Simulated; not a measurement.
# Quasiparticle gap of MoS2 (layers cut from the bulk crystal)

Wanted: the fundamental gap of MoS2 (layers cut from the bulk crystal) with a many-body correction, and what it costs.

Method: PBEsol, then G0W0 on it, plane waves, PAW.

## (1) Set-up

The cell holds 3 atoms: 2 S and 1 Mo. Its edges and angles: a = 3.160 Å, b = 3.160 Å, c = 33.400 Å, α = 90.0°, β = 90.0°, γ = 120.0°. It derives from MoS2. Vacuum lies along c.

The start is a generated structure, not a measured one. At the settings of the band run the largest force is still 0.05 eV/Å. The default PAW set here is soft_2. Its files were made with PBE. The Coulomb interaction is cut off across the vacuum.

## (2) Relaxation

A relaxation at this level of theory: leftover forces would pass straight into the levels.

This step: DFT, PBEsol-D3(BJ), plane waves, PAW.

Contents of input.yaml:

```yaml
crystal:
  lattice:
    - [3.1599999999, 0.0, 0.0]
    - [-1.58, 2.7366402759, 0.0]
    - [0.0, 0.0, 33.4]
  atoms:
    - { symbol: S, position: [0.75000033, 0.24999967, 0.4538750021] }
    - { symbol: Mo, position: [0.08333367, 0.91666633, 0.4999079373] }
    - { symbol: S, position: [0.75000033, 0.24999967, 0.5461249979] }
  periodic: [true, true, false]
kpoints:
  mp_grid: { grid: [9, 9, 1] }
hamiltonian:
  xc: pbesol
  dispersion: d3bj
scf:
  occupations: { method: fermi_dirac, width: 0.02 }
relax:
  f_tol: 0.01
  max_steps: 100
  cell: {}
```

Command:

```
$ dft run input.yaml --threads 3 --pin off --max-ram 92160MiB --backend cuda --events-out ev --progress --plain --runs-dir out --devices 1 --max-vram 13GiB
```

Numbers of over 12 decimals in the logs are rounded to 6 here.

What it wrote:

```text
GPUs: using 1 of 1 available (devices: 1).
Engine: dft, x86_64-unknown-linux-gnu
Pseudopotentials: kind: paw
Pseudopotential: S, paw, valence charge 6, recommended cutoff 420 eV (normal), S.paw
Pseudopotential: Mo, paw, valence charge 14, recommended cutoff 420 eV (normal), Mo.paw
Functional definition: PBEsol
  exchange = pbesol_x
  correlation = pbesol_c
device memory: the entry about to start is reckoned to put 1.4 GiB on a device that reports 26.1 GiB free (of which the cap on the GPU budget leaves the run 13.0 GiB)
GPU FFT provider: cuFFT
GPU libraries: cuBLAS 13.8.2, cuFFT 12.4.0, cuSOLVER 12.3.4
Crystal: 3 atoms, lattice volume = 288.836 Å³
Basis set: ecut = 420 eV, 5583 PW (Γ), exchange–correlation on 48×48×450 points (8 copies of the dense FFT grid, shifted against one another)
Bands: 17, of which v1, the nominal top of the filled ones, is band 13 counted from 1 (12 counted from 0)
Symmetry: 6 space group operations
Space group: P3m1 (ITA 156), of the structure as read, at distance tolerance 6.6e-5 Å
k-points: 12 of 81 (time reversal used)
Non-local potential: S, projectors of the file, l = 0: 2, l = 1: 2, l = 2: 2
Non-local potential: Mo, projectors of the file, l = 0: 3, l = 1: 2, l = 2: 2, l = 3: 1
PAW form: soft (Blöchl's): semilocal exchange-correlation on the pseudo side does not see the compensation charge
PAW frozen core: S, regenerated for the run's functional, and the local potential with it (the file was generated under x = pbe(κ = 0.804, μ = 0.219515), c = pbe(β = 0.066725))
PAW frozen core: Mo, regenerated for the run's functional, and the local potential with it (the file was generated under x = pbe(κ = 0.804, μ = 0.219515), c = pbe(β = 0.066725))
PAW one-centre angular grid: S, 110 points (default); XC on 64 Gauss nodes
PAW one-centre angular grid: Mo, 590 points (default); XC on 64 Gauss nodes
Initial density: superposition of atomic densities (neutral atoms: chi_scale 0, normalization atom), corrected by the library's trained network
Initial wavefunctions: pseudopotential atomic-orbital guess
GPU buffer pool allocated for 129600 grid points (all kernels)
GPU transforms: local potential and band sums: pruned to the plane-wave sphere, on 24×24×225
Functional: x = pbesol(κ = 0.804, μ = 0.123457), c = pbesol(β = 0.046)
SCF iter   1: F=—  HF=-6670.863631 eV  |F-HF|=—  |Δ(HF+E_count)|=         —  Δρ=3.16e-3  dr2=3.84e-2  ethr=1.77e-3  ⟨swp⟩=15.8  Hψ=2156  notcnv=0
preconditioner: auto → Resta (q_TF=auto, 1.826 Å⁻¹)  ε∞=2.3  [insulator: Δε(μ)=1.599 eV  Ē_g=8.179 eV  σ=0.020 eV  W_gap=1.00  n_scr=18 (ndim 8)  ℏωp=9.3 eV  f_vac=0.788  D(μ)=0.00/eV (n_scr^D=0)  ε∞_Penn≈2.3  vacuum switching on, ρ_ref=4.9e-3 e/Å³]
SCF iter   2: F=—  HF=-6670.869196 eV  |F-HF|=—  |Δ(HF+E_count)|=   5.56e-3  Δρ=2.49e-3  dr2=3.54e-2  ethr=1.48e-4  ⟨swp⟩=4.3  Hψ=595  notcnv=0
SCF iter   3: F=—  HF=-6670.864732 eV  |F-HF|=—  |Δ(HF+E_count)|=   4.46e-3  Δρ=1.18e-3  dr2=1.79e-3  ethr=1.36e-4  ⟨swp⟩=2.8  Hψ=333  notcnv=0
SCF iter   4: F=—  HF=-6670.866847 eV  |F-HF|=—  |Δ(HF+E_count)|=   2.11e-3  Δρ=3.29e-4  dr2=5.60e-4  ethr=6.90e-6  ⟨swp⟩=3.1  Hψ=493  notcnv=0
SCF iter   5: F=—  HF=-6670.866864 eV  |F-HF|=—  |Δ(HF+E_count)|=   1.71e-5  Δρ=1.51e-4  dr2=3.71e-4  ethr=2.15e-6  ⟨swp⟩=3.0  Hψ=345  notcnv=0
SCF iter   6: F=—  HF=-6670.866861 eV  |F-HF|=—  |Δ(HF+E_count)|=   2.43e-6  Δρ=1.16e-4  dr2=9.68e-5  ethr=1.43e-6  ⟨swp⟩=3.1  Hψ=360  notcnv=0
SCF iter   7: F=—  HF=-6670.866888 eV  |F-HF|=—  |Δ(HF+E_count)|=   2.69e-5  Δρ=1.85e-5  dr2=1.50e-6  ethr=3.72e-7  ⟨swp⟩=2.9  Hψ=339  notcnv=0
SCF iter   8: F=—  HF=-6670.866890 eV  |F-HF|=—  |Δ(HF+E_count)|=   1.63e-6  Δρ=1.02e-5  dr2=2.04e-7  ethr=5.76e-9  ⟨swp⟩=3.1  Hψ=453  notcnv=0
SCF iter   9: F=-6670.866890 eV  HF=-6670.866890 eV  |F-HF|=3.75e-8  |Δ(HF+E_count)|=   1.56e-8  Δρ=3.51e-6  dr2=4.58e-8  ethr=3.85e-10  ⟨swp⟩=7.2  Hψ=1031  notcnv=0
SCF 1 converged in 9 iterations: F = -6670.866890 eV  dr2 = 4.58e-8
  greatest PAW one-centre occupation: 0.999 electrons in one spin orbital (limit 2), on the Mo atom at site 1 (counted from 0), in its partial waves of l = 0
relax step   1: F+E_penalty+E_count = -6670.86688975 eV  Δ(F+E_penalty+E_count) = +0.000e0 eV  max|allowed force component| = 2.173e-1 eV/Å  Δτ_max = 0.0000 Å  P = -2.017 N/m  Ω = 288.836 Å³  fix = [c, alpha, beta]  reactions: c -0.000 N/m  (9 SCF iters, dr2 threshold 1.00e-7 eV, accepted)
[...]
relax step   2: F+E_penalty+E_count = -6670.87905830 eV  Δ(F+E_penalty+E_count) = -1.217e-2 eV  max|allowed force component| = 2.857e-1 eV/Å  Δτ_max = 0.0454 Å  P = +0.474 N/m  Ω = 277.694 Å³  energy of the carried Pulay correction = +1.671e-4 eV  fix = [c, alpha, beta]  reactions: c +0.000 N/m  (9 SCF iters, dr2 threshold 3.00e-7 eV, accepted)
[...]
relax step   3: F+E_penalty+E_count = -6670.88616992 eV  Δ(F+E_penalty+E_count) = -7.112e-3 eV  max|allowed force component| = 2.589e-2 eV/Å  Δτ_max = 0.0202 Å  P = -0.119 N/m  Ω = 281.189 Å³  energy of the carried Pulay correction = +1.140e-4 eV  fix = [c, alpha, beta]  reactions: c -0.000 N/m  (8 SCF iters, dr2 threshold 3.00e-7 eV, accepted)
[...]
relax step   4: F+E_penalty+E_count = -6670.88621387 eV  Δ(F+E_penalty+E_count) = -4.396e-5 eV  max|allowed force component| = 3.290e-3 eV/Å  Δτ_max = 0.0007 Å  P = -0.019 N/m  Ω = 281.011 Å³  energy of the carried Pulay correction = +1.167e-4 eV  fix = [c, alpha, beta]  reactions: c -0.000 N/m  (6 SCF iters, dr2 threshold 4.19e-8 eV, accepted)
[...]
relax step   5: F+E_penalty+E_count = -6670.88609378 eV  Δ(F+E_penalty+E_count) = +1.201e-4 eV  max|allowed force component| = 3.271e-3 eV/Å  Δτ_max = 0.0000 Å  P = -0.019 N/m  Ω = 281.011 Å³  fix = [c, alpha, beta]  reactions: c -0.000 N/m  stress off target by 1.91e-2 N/m on what of the cell is left free  SCF on the basis re-selected at this cell (its energy is not comparable with the rows above)  (8 SCF iters)
basis re-selected at this cell: Δ(F+E_penalty+E_count) = +1.201e-4 eV, ΔP = -0.000 N/m vs the last step (what re-selecting the basis moved, of the pressure what is left beyond the Pulay correction that the steps carried, after the strain that the cell walked since its last selection, with what the two solves' SCF thresholds leave and, on support functions, any second-order correction that the steps lacked; it is no m [...]
SCF converged after 8 iterations
Free energy (F): -6670.886094 eV
Harris-Foulkes:  -6670.886094 eV  (|F-HF|=8.00e-11)
Internal energy: -6670.886094 eV  (E = F + TS)
E sigma→0 (E₀):  -6670.886094 eV
Fermi energy:    -4.989517 eV
--- Per-component energies (eV) ---
  E_band       = -576.473442
  E_kinetic    = 657.634928
  E_local      = -52104.120981  (includes V_loc(G=0)·N_el)
  E_nonlocal   = 201.464421
  E_hartree    = 25614.204018
  E_xc         = -376.064198
  E_vxc        = -405.044455  (∫ρ·V_xc dr)
  E_paw        = -4311.981025  (= ΣΔE_a)
  E_vpaw       = -154.815534  (= ΣTr[D̂ρ^β])
  E_aug_tail   = 0.000033  (compensation charges beyond the density's cutoff)
  E_ewald      = 23648.392954
  E_disp       = -0.749441  (pairwise vdW)
  E_core_change = 0.333198  (= ΣΔE_core)
  E_smearing   = -0.000000  (= −TS)
  E_closure    = 0.000000  (closes the sum)
  Σ components = -6670.886094   (vs F -6670.886094, Δ=0.00e0)
--- Forces (eV/Å), atoms counted from 1 ---
  atom   1  S      0.00000000    -0.00000000     0.00224536
  atom   2  Mo     0.00000000    -0.00000000     0.00102559
  atom   3  S      0.00000000    -0.00000000    -0.00327081
  max |Σ_I F_I| component: 1.45e-7 eV/Å
--- 2D stress c σ (N/m, compression-positive) ---
       -0.019128       0.000000       0.000000
        0.000000      -0.019128      -0.000000
        0.000000      -0.000000      -0.000000
  P = ½ c Tr σ = -0.0191 N/m
--- Band table (eV; the first three rows and the last of 12) ---
  k-point 0: bands = [... 9 lower, -7.8750, -7.3541, -7.3541, -6.1013, -2.9855, -2.9855, -2.7230, -2.7230]
  k-point 1: bands = [... 9 lower, -8.3217, -7.6549, -7.0176, -6.1755, -3.2442, -3.2004, -2.9403, -2.6625]
  k-point 2: bands = [... 9 lower, -8.2619, -7.7810, -7.1946, -6.6074, -3.7530, -3.3447, -3.0281, -2.0579]
  k-point 11: bands = [... 9 lower, -9.5147, -8.9436, -8.1761, -5.9366, -4.0413, -2.9300, -2.1769, -0.7013]
--- Relaxed structure (4 steps of the walk, 4 accepted, 1 SCFs on fresh bases) ---
  F+E_penalty+E_count = -6670.88609378 eV   max|allowed force component| = 3.271e-3 eV/Å   (the final SCF, on the basis selected at the relaxed cell)
  cell:  # Å, volume = 281.0110 Å³
    - [3.116902, 2.847376583720288e-11, 0]
    - [-1.558451, 2.699316, 0]
    - [0, 0, 33.4]
  atoms:
    - { symbol: S, position: [0.75, 0.250000, 0.453139] }
    - { symbol: Mo, position: [0.083333, 0.916667, 0.499969] }
    - { symbol: S, position: [0.75, 0.250000, 0.546800] }
```

Run time: 17 s. Hardware: 1 × NVIDIA H100 80GB HBM3 (shared by 6 runs) with 3 threads of AMD EPYC 7R13 (Zen 3), shared host; peak memory 0.98 GiB; 9.3 s of CPU time.

The steps of the relaxation:

```csv
step,energy less that of the first step (eV),largest force component (eV/Å),volume (Å³)
1,0.0000,0.2173,288.84
2,-0.0122,0.2857,277.69
3,-0.0193,0.0259,281.19
4,-0.0193,0.0033,281.01
5*,-0.0192,0.0033,281.01
```

Relaxation steps marked * repeat the geometry before them on a plane-wave basis chosen anew for their cell, so energy and pressure can jump there.

The run keeps the 6 symmetry operations that it works with, so distortions that break them were not tested.

```csv
cell as run,before,after,change
a (Å),3.160,3.117,-1.4 %
b (Å),3.160,3.117,-1.4 %
```

The atoms that moved most (Å, along periodic axes as changes of fractional coordinates times the final cell, across vacuum about the mean position):

```csv
atom,dx,dy,dz,length
S1,0.000,0.000,-0.025,0.025
S3,0.000,0.000,0.023,0.023
```

The relaxed structure:

```xyz
3
Lattice="3.1169 0.0000 0.0000 -1.5585 2.6993 0.0000 0.0000 0.0000 33.4000" Properties=species:S:1:pos:R:3
S     1.9481    0.6748   15.1349
Mo   -1.1688    2.4744   16.6990
S     1.9481    0.6748   18.2631
```

## (3) The PBEsol band structure

Levels along a band path, at the cheap level, show where the edges lie and whether the meshes to come will hold them.

This step: DFT, PBEsol, plane waves, PAW.

The cell differs from the one that the last finished run ended in (c 33.400 → 29.500 Å).

Contents of input.yaml:

```yaml
crystal:
  lattice:
    - [3.1169016631, 0.0, 0.0]
    - [-1.5584508316, 2.6993160213, 0.0]
    - [0.0, 0.0, 29.5]
  atoms:
    - { symbol: S, position: [0.75, 0.25, 0.4469784991] }
    - { symbol: Mo, position: [0.0833333333, 0.9166666667, 0.499998919] }
    - { symbol: S, position: [0.75, 0.25, 0.5530215009] }
  periodic: [true, true, false]
kpoints:
  mp_grid: { grid: [9, 9, 1] }
  band_path:
    path:
      - [0, 0, 0]
      - [0.5, 0, 0]
      - [0.3333333333333, 0.3333333333333, 0]
      - [0, 0, 0]
    npoints: 10
hamiltonian:
  xc: pbesol
scf:
  occupations: { method: fermi_dirac, width: 0.02 }
  n_extra_bands: 5
output:
  eigenvalues: true
  forces: true
  stress: true
  write_density: true
  write_potential: true
  elf: true
  volumetric_format: npy
```

What it wrote:

```text
Warning: the atoms were moved onto the symmetric positions of the space group found under crystal.symmetry.tolerance 1.0e-5 (fractional; no operation is sought that the atoms, as they stand in a round, miss by more than twice it, and no atom is moved by as much as it), and the run uses the moved positions. Before a round's move an operation carried an atom to 4.25e-5 Å from where it should land, the largest such dist [...]
[...]
GPUs: using 1 of 1 available (devices: 1).
[...]
GPU FFT provider: cuFFT
GPU libraries: cuBLAS 13.8.2, cuFFT 12.4.0, cuSOLVER 12.3.4
Crystal: 3 atoms, lattice volume = 248.198 Å³
Basis set: ecut = 420 eV, 4803 PW (Γ), exchange–correlation on 48×48×400 points (8 copies of the dense FFT grid, shifted against one another)
Bands: 18, of which v1, the nominal top of the filled ones, is band 13 counted from 1 (12 counted from 0)
Symmetry: 12 space group operations
[...]
k-points: 12 of 81 (time reversal used)
[...]
GPU buffer pool allocated for 115200 grid points (all kernels)
[...]
SCF iter   1: F=—  HF=-6670.133663 eV  |F-HF|=—  |Δ(HF+E_count)|=         —  Δρ=3.44e-3  dr2=4.02e-2  ethr=1.77e-3  ⟨swp⟩=17.1  Hψ=2359  notcnv=0
[...]
SCF iter   8: F=-6670.136654 eV  HF=-6670.136654 eV  |F-HF|=5.53e-9  |Δ(HF+E_count)|=   4.77e-8  Δρ=7.64e-7  dr2=7.48e-10  ethr=3.85e-10  ⟨swp⟩=26.0  Hψ=2553  notcnv=0
SCF 1 converged in 8 iterations: F = -6670.136654 eV  dr2 = 7.48e-10
[...]
NSCF: frozen V_eff on 31 k-points, pencils in batches of 32, up to order 80
SCF converged after 8 iterations
Free energy (F): -6670.136654 eV
[...]
Internal energy: -6670.136654 eV  (E = F + TS)
E sigma→0 (E₀):  -6670.136654 eV
Fermi energy:    -4.989515 eV
[...]
--- Forces (eV/Å), atoms counted from 1 ---
  atom   1  S     -0.00000000     0.00000000    -0.05034272
  atom   2  Mo     0.00000000     0.00000000     0.00000000
  atom   3  S      0.00000000     0.00000000     0.05034272
  max |Σ_I F_I| component: 7.86e-17 eV/Å
--- 2D stress c σ (N/m, compression-positive) ---
        1.454806       0.000000       0.000000
        0.000000       1.454806       0.000000
        0.000000       0.000000       0.000000
  P = ½ c Tr σ = 1.4548 N/m
--- Band table (eV; the first three rows and the last of 12) ---
  k-point 0: bands = [... 9 lower, -7.8750, -7.3541, -7.3541, -6.1013, -2.9855, -2.9855, -2.7230, -2.7230, ... 1 higher]
  k-point 1: bands = [... 9 lower, -8.3217, -7.6549, -7.0176, -6.1754, -3.2442, -3.2004, -2.9403, -2.6625, ... 1 higher]
  k-point 2: bands = [... 9 lower, -8.2619, -7.7810, -7.1946, -6.6074, -3.7530, -3.3447, -3.0281, -2.0579, ... 1 higher]
  k-point 11: bands = [... 9 lower, -9.5147, -8.9436, -8.1761, -5.9366, -4.0413, -2.9300, -2.1769, -0.7013, ... 1 higher]
```

Run time: 9.3 s. Hardware: 1 × NVIDIA H100 80GB HBM3 (shared by 6 runs) with 3 threads; peak memory 1 GiB; 5.9 s of CPU time.

In the SCF lines HF is the Harris–Foulkes energy and dr2 the Hartree energy of the density residual, in eV; the loop may stop once dr2 is under the threshold and the program's other checks hold. Hψ counts applications of the Hamiltonian.

This step gave:

| Item | Value |
| --- | --- |
| filled bands | 13 |
| gap | 1.895 eV |
| valence top at | K |
| conduction bottom at | K |
| least direct gap | 1.895 eV |
| cell height | 29.5 Å |
| thickness between outer atoms | 3.128 Å |
| ionisation potential (top face) | 5.937 eV |
| electron affinity (top face) | 4.041 eV |

The gap is direct, at (0.333, 0.333, 0.000).

Electronic bands along the path, in eV, zero at the top of the highest nominally filled band:

```csv
point,band 10,band 11,band 12,band 13,band 14,band 15,band 16,band 17
Γ,-1.94,-1.42,-1.42,-0.16,2.95,2.95,3.21,3.21
halfway,-2.48,-1.68,-1.37,-0.82,2.18,2.51,3.05,4.01
M,-3.20,-1.99,-0.83,-0.68,2.49,2.97,3.96,4.52
halfway,-3.24,-2.38,-1.97,-0.30,2.36,3.28,3.54,4.61
K,-3.58,-3.01,-2.24,0.00,1.90,3.01,3.76,5.24
halfway,-3.31,-1.94,-1.03,-0.82,1.93,2.63,2.79,4.40
Γ,-1.94,-1.42,-1.42,-0.16,2.95,2.95,3.21,3.21
```

Valence density in the ca plane at fractional y = 0.250, with atoms of S within 0.2 Å of it. It is the smooth field of the valence electrons, not physical close to the nuclei.

Values in units of 1e-1 e/Å³, 5 rows by 16 columns, each cell a mean:
```
0.0 0.0 0.0 0.0 0.0 0.2 5.3 9.2 5.5 5.7 9.2 5.0 0.2 0.0 0.0 0.0
0.0 0.0 0.0 0.0 0.0 0.2 5.8 8.2 5.6 5.8 8.2 5.5 0.2 0.0 0.0 0.0
0.0 0.0 0.0 0.0 0.0 0.1 2.2 6.7 4.7 4.7 6.7 2.1 0.1 0.0 0.0 0.0
0.0 0.0 0.0 0.0 0.0 0.1 0.6 2.1 5.4 5.3 2.1 0.6 0.0 0.0 0.0 0.0
0.0 0.0 0.0 0.0 0.0 0.1 1.6 5.2 4.7 4.7 5.2 1.5 0.1 0.0 0.0 0.0
```
Columns run along c (16.0 Å, from fractional 0.20 to 0.74 of the cell), rows up along a (3.1 Å). Atoms in or near the plane, at fractional coordinates: S at (0.45, 0.75), S at (0.55, 0.75).

Electrostatic potential energy in the ca plane at fractional y = 0.250, with atoms of S within 0.2 Å of it. With pseudopotentials it is smooth inside the atoms' cores, unlike the true potential.

Values in eV, 5 rows by 16 columns, each cell a mean:
```
  0   0   0   0   0   0 -14 -40 -13 -13 -40 -13   0   0   0   0
  0   0   0   0   0   0 -15 -39 -14 -14 -39 -14   0   0   0   0
  0   0   0   0   0   0  -5 -18 -11 -11 -18  -4   0   0   0   0
  0   0   0   0   0   0  -1  -4 -17 -16  -4  -1   0   0   0   0
  0   0   0   0   0   0  -3 -12 -12 -12 -12  -3   0   0   0   0
```
Columns run along c (16.0 Å, from fractional 0.20 to 0.74 of the cell; values clipped at the 3rd and 97th percentile), rows up along a (3.1 Å). Atoms in or near the plane, at fractional coordinates: S at (0.45, 0.75), S at (0.55, 0.75).

(Continued in part 2 of 2.)

[Paths, hosts, dates, memory and timing lines, banners, echoed tables and standing remarks are left out of the program output.]

[Logs are printed without paths, hosts, clocks, repeated set-up lines and the standing remarks that a program may print on its own settings, such as how far it seeks lower states.]

[Runs of the session that timed out or met a known fault of the program may be left out.]

[Cells called generated may have been cut or substituted from an entry of the Crystallography Open Database or the Materials Project.]

[Hosts, paths, dates, database ids (printed as entryN), source tags and the programs' standing remarks are cut or masked in the printed files.]
